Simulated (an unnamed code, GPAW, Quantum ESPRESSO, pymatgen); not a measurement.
# YRh2: a ladder of relaxations against experiment, part 2 of 2

A determination of YRh2 (Zeitschrift fuer Metallkunde 64 197 1973; from the Crystallography Open Database) has the symmetry Fd-3m by its coordinates and, in the standard setting, a = 7.4980 Å; the temperature isn't stated. Of 2 other database entries left by a screen for date, conditions and known doubts (one for each paper, copies merged, outliers from papers on other subjects dropped), 1 agrees within 0.3 % on the edges; their volumes differ by -1.6 to -0.4 %. The calculations give a static lattice, without the thermal and zero-point expansion that the measured cell holds, so a cell somewhat smaller than measured can be the better one. How near does each level of theory come, and at what cost?

Plane-wave DFT relaxations.

So far, conv a (Å): step 2 (PBEsol, the base run) 7.44; step 3 (LDA) 7.38; step 4 (r2SCAN, cutoff 500 eV) 7.50; step 5 (r2SCAN+rVV10, cutoff 500 eV) 7.47.

**6. PBEsol-D3(BJ)**

Level of this step: DFT, PBEsol-D3(BJ), plane waves, PAW files of the set soft_1, scalar-relativistic, no spin, cell and ions relaxed at zero pressure, no thermal or zero-point expansion; PAW set soft_1 (unnamed code).

A dispersion term is added to PBEsol, to see how much it pulls the cell in.

Contents of input.yaml:

```yaml
crystal:
  lattice:
    - [0.0, 3.749, 3.749]
    - [3.749, 0.0, 3.749]
    - [3.749, 3.749, 0.0]
  atoms:
    - { symbol: "Y", position: [0.0, 0.0, 0.0] }
    - { symbol: "Y", position: [0.25, 0.25, 0.25] }
    - { symbol: Rh, position: [0.625, 0.625, 0.625] }
    - { symbol: Rh, position: [0.125, 0.625, 0.625] }
    - { symbol: Rh, position: [0.625, 0.625, 0.125] }
    - { symbol: Rh, position: [0.625, 0.125, 0.625] }
kpoints:
  mp_grid: { grid: [8, 8, 8] }
scf:
  occupations: { method: fermi_dirac, width: 0.05 }
hamiltonian:
  xc: pbesol
  pseudopotentials: { kind: paw, paw: { folder: soft_1 }, xc_functional: pbe }
  dispersion: d3bj
relax:
  f_tol: 0.01
  max_steps: 60
  cell: { stress_tol: 0.02 }
output:
  forces: true
  stress: true
```

On the command line:

```console
$ dft run input.yaml --threads 4 --pin off --max-ram 10240MiB --backend cpu --events-out ev --progress --plain --runs-dir out
```

Numbers of over 12 decimals in the logs are rounded to 6 here.

The log of the run:

```text
[...]
Crystal: 6 atoms, lattice volume = 105.384 Å³
Basis set: ecut = 420 eV, 2085 PW (Γ), exchange–correlation on 72×72×72 points (8 copies of the dense FFT grid, shifted against one another)
Bands: 54, of which v1, the nominal top of the filled ones, is band 45 counted from 1 (44 counted from 0)
Symmetry: 48 space group operations
[...]
k-points: 29 of 512
[...]
cell:  # Å, volume = 100.0255 Å³
    - [0, 3.684344, 3.684344]
    - [3.684344, 0, 3.684344]
    - [3.684344, 3.684344, 0]
  atoms:
    - { symbol: Y, position: [0, 0, 0] }
    - { symbol: Y, position: [0.25, 0.25, 0.25] }
    - { symbol: Rh, position: [0.625, 0.625, 0.625] }
    - { symbol: Rh, position: [0.125000, 0.625, 0.625] }
    - { symbol: Rh, position: [0.625, 0.625, 0.125000] }
    - { symbol: Rh, position: [0.625, 0.125000, 0.625] }
[key lines of the parts left out:]
SCF converged after 10 iterations
Free energy (F): -32953.161244 eV
Fermi energy:    18.579418 eV
P = ⅓ Tr σ = 0.0107 GPa (0.107 kbar)
```

Elapsed: 14 s, on 4 threads of Arm Neoverse V1, shared host; peak memory 0.47 GiB; 53 s of CPU time.

Conventional cell: a = 7.3687 Å (-1.72 %); volume 16.671 Å³ an atom.

PBEsol-D3(BJ): volume error -5.1 %, against -2.1 % for PBEsol; the edges move by 1.01 % at most.

**7. PBEsol-D3(BJ) (QE, GBRV)**

Another program, Quantum ESPRESSO, with other potentials tests how much of the PBEsol-D3(BJ) result belongs to the implementation.

Contents of pw.in:

```
&control
  calculation = 'vc-relax'
  pseudo_dir = './'
  outdir = './tmp'
  disk_io = 'none'
  tstress = .true.
  tprnfor = .true.
  forc_conv_thr = 3.89e-04
  etot_conv_thr = 1.0e-4
  nstep = 60
/
&system
  ibrav = 0
  nat = 6
  ntyp = 2
  ecutwfc = 40
  ecutrho = 240
  occupations = 'smearing'
  smearing = 'fd'
  degauss = 0.00367
  vdw_corr = 'dft-d3'
  dftd3_version = 4
  dftd3_threebody = .false.
/
&electrons
  conv_thr = 3.0e-08
  mixing_beta = 0.4
  electron_maxstep = 120
/
&ions
/
&cell
  press_conv_thr = 0.15
/
ATOMIC_SPECIES
  Y 88.906 y_pbesol_v1.4.uspp.F.UPF
  Rh 102.906 rh_pbesol_v1.4.uspp.F.UPF
CELL_PARAMETERS angstrom
  0.00000000 3.74900000 3.74900000
  3.74900000 0.00000000 3.74900000
  3.74900000 3.74900000 0.00000000
ATOMIC_POSITIONS crystal
  Y 0.00000000 0.00000000 0.00000000
  Y 0.25000000 0.25000000 0.25000000
  Rh 0.62500000 0.62500000 0.62500000
  Rh 0.12500000 0.62500000 0.62500000
  Rh 0.62500000 0.62500000 0.12500000
  Rh 0.62500000 0.12500000 0.62500000
K_POINTS automatic
  8 8 8 0 0 0
```

On the command line:

```console
$ OMP_NUM_THREADS=1 mpirun -n 4 pw.x -nk 4 -in pw.in > pw.x.log
```

The log of the run:

```text
Program PWSCF v.7.5 starts

     This program is part of the open-source Quantum ESPRESSO suite
     for quantum simulation of materials; please cite
         "P. Giannozzi et al., J. Phys.:Condens. Matter 21 395502 (2009);
         "P. Giannozzi et al., J. Phys.:Condens. Matter 29 465901 (2017);
         "P. Giannozzi et al., J. Chem. Phys. 152 154105 (2020);
          URL
     in publications or presentations arising from this work. More details at

[...]
[... timings left out ...]
=------------------------------------------------------------------------------=
   JOB DONE.
=------------------------------------------------------------------------------=
Note: The following floating-point exceptions are signalling: IEEE_UNDERFLOW_FLAG
Note: The following floating-point exceptions are signalling: IEEE_UNDERFLOW_FLAG
Note: The following floating-point exceptions are signalling: IEEE_UNDERFLOW_FLAG
Note: The following floating-point exceptions are signalling: IEEE_UNDERFLOW_FLAG
[key lines of the parts left out:]
!    total energy              =    -870.52616877 Ry
the Fermi energy is    18.1620 ev
convergence has been achieved in  13 iterations
```

Conventional cell: a = 7.3641 Å (-1.79 %); volume 16.640 Å³ an atom.

The last calculation, on a fresh basis, leaves -0.64 GPa. That residue limits the comparison, and a cutoff test may show a larger error.

PBEsol-D3(BJ) (QE, GBRV): volume error -5.3 %, against -5.1 % for PBEsol-D3(BJ); the edges move by 0.06 % at most.

**8. All runs together**

```
                     run  Δa (%)  ΔV (%)  wall time
                  PBEsol   -0.72    -2.1       13 s
                     LDA   -1.54    -4.6       14 s
                  r2SCAN   +0.01     0.0       19 s
            r2SCAN+rVV10   -0.34    -1.0       27 s
           PBEsol-D3(BJ)   -1.72    -5.1       14 s
PBEsol-D3(BJ) (QE, GBRV)   -1.79    -5.3          –
```

The unnamed code times are on 4 threads of Arm Neoverse V1, shared host.

**9. Summary of results**

```json
{
  "measured volume": "17.564 Å³ an atom",
  "range over the levels shown, base settings": "-5.1 to 0.0 %",
  "a, r2SCAN": "7.4986 Å (measured 7.4980 Å)"
}
```

What this shows: Among the levels shown here at base settings, second runs of a level in another program or with other potentials apart, nearest the measured volume is r2SCAN (0.0 %) and furthest PBEsol-D3(BJ) (-5.1 %). Thermal and zero-point motion add to the measured volume, from a few tenths of a percent in stiff or open networks to a few percent in soft salts, soft metals and crystals of the lightest elements, and a static lattice lacks it, so the fair target lies somewhat below the measured value, by an amount that wasn't calculated. The other entries differ from the reference by up to 1.6 % in volume. The order among levels that lie close together is therefore not settled, and convergence was looked at for the base level at most. PBEsol adds 2.4 points of volume to LDA, and both lie below the measurement. Dispersion changes the volume by -1.0 points in r2SCAN+rVV10 and -2.9 points in PBEsol-D3(BJ). Pairwise terms ignore metallic screening; in a metal they tend to overbind, and a gain from them may be a cancelling of errors. PBEsol-D3(BJ) (QE, GBRV) lands -0.2 points from the PBEsol-D3(BJ) run in the unnamed code; its own cutoff and mesh weren't tested. Among the unnamed-code levels shown, wall times run from 13 s (PBEsol) to 27 s (r2SCAN+rVV10); they depend on the number of relaxation steps and on a shared host as well as on the functional. The series held 18 more runs that this account leaves out, of which 6 used unsound settings on purpose. A further level at base settings is among them, so «nearest», «furthest» and the ranges hold for the levels shown alone.

[Logs are printed without paths, hosts, clocks, repeated set-up lines and the standing remarks that a program may print on its own settings, such as how far it seeks lower states.]

[Hosts, paths, dates, database ids (printed as entryN), source tags and the programs' standing remarks are cut or masked in the printed files.]

[Quantum ESPRESSO's closing line is left out.]
